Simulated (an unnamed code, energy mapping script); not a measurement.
# MnPt: J from the energies of magnetic orders

How strongly do the moments of MnPt couple under PBEsol? The plan is to run several orders and fit a Heisenberg model.

Calculated with the unnamed code; PBEsol; plane waves, collinear spin, no spin–orbit coupling.

Experimental background.

For MnPt, L1_0 (CuAu-I type) (bulk crystal), “Crystal and magnetic structure of antiferromagnetic Mn2PtPd” (2020, arxiv:2003.11569) quotes earlier work: ordering temperature (Neel temperature) 970 K [literature value quoted for comparison; sample details not given].

## Step 1: The starting structure

It takes space group P4/mmm (No. 123, tetragonal). The conventional cell has a = 2.830 Å, b = 2.830 Å, c = 3.660 Å, α = 90.00°, β = 90.00°, γ = 90.00°. Nearest to Mn lie 8 Pt at 2.71 Å and 4 Mn at 2.83 Å. Nearest to Pt lie 8 Mn at 2.71 Å and 4 Pt at 2.83 Å. Farther neighbours are not listed.

Coordinates:

```cif
data_structure
_symmetry_space_group_name_H-M 'P 1'
_symmetry_Int_Tables_number 1
_cell_length_a 2.8300
_cell_length_b 2.8300
_cell_length_c 3.6600
_cell_angle_alpha 90.000
_cell_angle_beta 90.000
_cell_angle_gamma 90.000
_cell_volume 29.31
loop_
_atom_site_label
_atom_site_type_symbol
_atom_site_fract_x
_atom_site_fract_y
_atom_site_fract_z
_atom_site_occupancy
Mn1 Mn 0.00000 0.00000 0.00000 1
Pt2 Pt 0.50000 0.50000 0.50000 1
```

A plain semilocal functional is the cheapest rung. It tends to spread open shells too far.

## Step 2: Parallel start in cell A (4 atoms)

The parallel order is the zero of energy for this cell and mesh.

Contents of input.yaml:

```yaml
crystal:
  lattice:
    - [-2.83, 0.0, 0.0]
    - [0.0, 2.83, 3.66]
    - [0.0, 2.83, -3.66]
  atoms:
    - { symbol: Mn, position: [0.0, 0.0, 0.0], spin: 3.5 }
    - { symbol: Mn, position: [0.0, 0.5, 0.5], spin: 3.5 }
    - { symbol: Pt, position: [0.5, 0.5, 0.0] }
    - { symbol: Pt, position: [0.5, 0.0, 0.5] }
magnetization:
  spin_polarized: true
kpoints:
  mp_grid: { grid: [15, 10, 10] }
hamiltonian:
  xc: pbesol
scf:
  occupations: { method: fermi_dirac, width: 0.1 }
output:
  eigenvalues: true
```

Run with:

```bash
dft run input.yaml --threads 8 --pin off --max-ram 61440MiB --backend cuda --events-out ev --progress --plain --runs-dir out --max-vram 78GiB
```

The runs that follow: run 2 (compensated +−; cell A, 4 atoms); parallel start in cell B (4 atoms); run 4 (compensated +−; cell B, 4 atoms); order 5: parallel, cell C of 4 atoms; compensated +− start in cell C (4 atoms); run 7 (parallel; cell D, 4 atoms); run 8 (compensated +−; cell D, 4 atoms); run 9 (parallel; cell E, 4 atoms); run 10 (compensated +−; cell E, 4 atoms); order 11: parallel, cell F of 6 atoms; run 12 (uncompensated ++−; cell F, 6 atoms); from energies to couplings; monte Carlo. Settings of the main run: cutoff 420 eV, 12×11×11 k-mesh, Fermi-Dirac occupations, smearing width 0.1 eV, collinear spin, starting moments 3.5 -3.5 0 0 μB.

In doubt: warnings of the run leave room for a lower electronic state (unnamed code), so energies may not be the lowest and differences between runs may mislead.

Before running: what should come out for the heat-capacity peak, Monte Carlo?

Of the orders tried, MnPt prefers the order “compensated +− in cell C” under PBEsol, with 4 of 4 neighbours at 2.83 Å, 0 of 2 neighbours at 3.66 Å and 0 of 4 neighbours at 4.00 Å opposed, and the heat capacity of the fitted model peaks near 1012 K (Monte Carlo, classical spins). The largest fitted value is -36 meV, at 2.83 Å. It is a combination of shells that these orders cannot split, so neither its size nor its sign can be laid on that pair alone. No fitted order reverses the pairs at 5.66 Å, so their coupling is unknown and is set to zero in the model.

```
lowest order tried                                              : compensated +− in cell C
largest fitted value (a combination of shells), Mn–Mn at 2.83 Å : -35.6 meV
ordering temperature, mean field                                : 1551 K
heat-capacity peak, Monte Carlo                                 : 1012 K
```

With 6 differences for 5 couplings the fit misses by 2.5 meV at most, a small part of the spread. In the fitted orders moments change by up to 2.1 % against the parallel run of the same cell, so their size stays put. Every order is gapless on its mesh at this level. In a metal exchange reaches farther, and a short model of fixed moments is less apt. Monte Carlo puts the peak at 0.65 of the mean-field temperature, since mean field leaves out fluctuations. In tests on simple cubic and body-centred models such peaks lay 5 to 6 % under the bulk value.

Calculation against experiment:

| quantity | measured | PBEsol, Monte Carlo |
| --- | --- | --- |
| ordering temperature (spin model) (K) | 970 | 1012 (+4.3 %) |

Measured values from arxiv:2003.11569 (2020).

**Verdict.** The ordering temperature is off by +4.3 %. No cell relaxation is part of this session.

Wall times in the study that this comes from, which may hold more runs than are used here (unnamed code, SCF, PBEsol, spin-polarised, MnPt, cutoff 420 eV), all on 1 × NVIDIA GB200 (shared by up to 2 runs) with 8 threads of Arm Neoverse V2, shared host:

| atoms | k-mesh | runs | wall time |
| --- | --- | --- | --- |
| 4 | 15×10×10 | 2 | 3.7 to 5.5 s each |
| 4 | 15×15×6 | 2 | 2.8 to 2.9 s each |
| 4 | 12×11×11 | 2 | 2.6 to 3 s each |
| 4 | 12×12×12 | 2 | 2.7 to 3.7 s each |
| 4 | 15×12×8 | 2 | 3.9 to 4.7 s each |
| 6 | 15×15×4 | 2 | 3.4 to 3.5 s each |

[Logs and program files are shortened in this print: banners, set-up blocks, solver, clock and traceback lines can be left out without a mark of their own.]

[Logs are printed without paths, hosts, clocks, repeated set-up lines and the standing remarks that a program may print on its own settings, such as how far it seeks lower states.]

[Hosts, paths, dates, database ids (printed as entryN), source tags and the programs' standing remarks are cut or masked in the printed files.]

[Where a cell is said to come from a database of computed structures, the database is the Materials Project.]
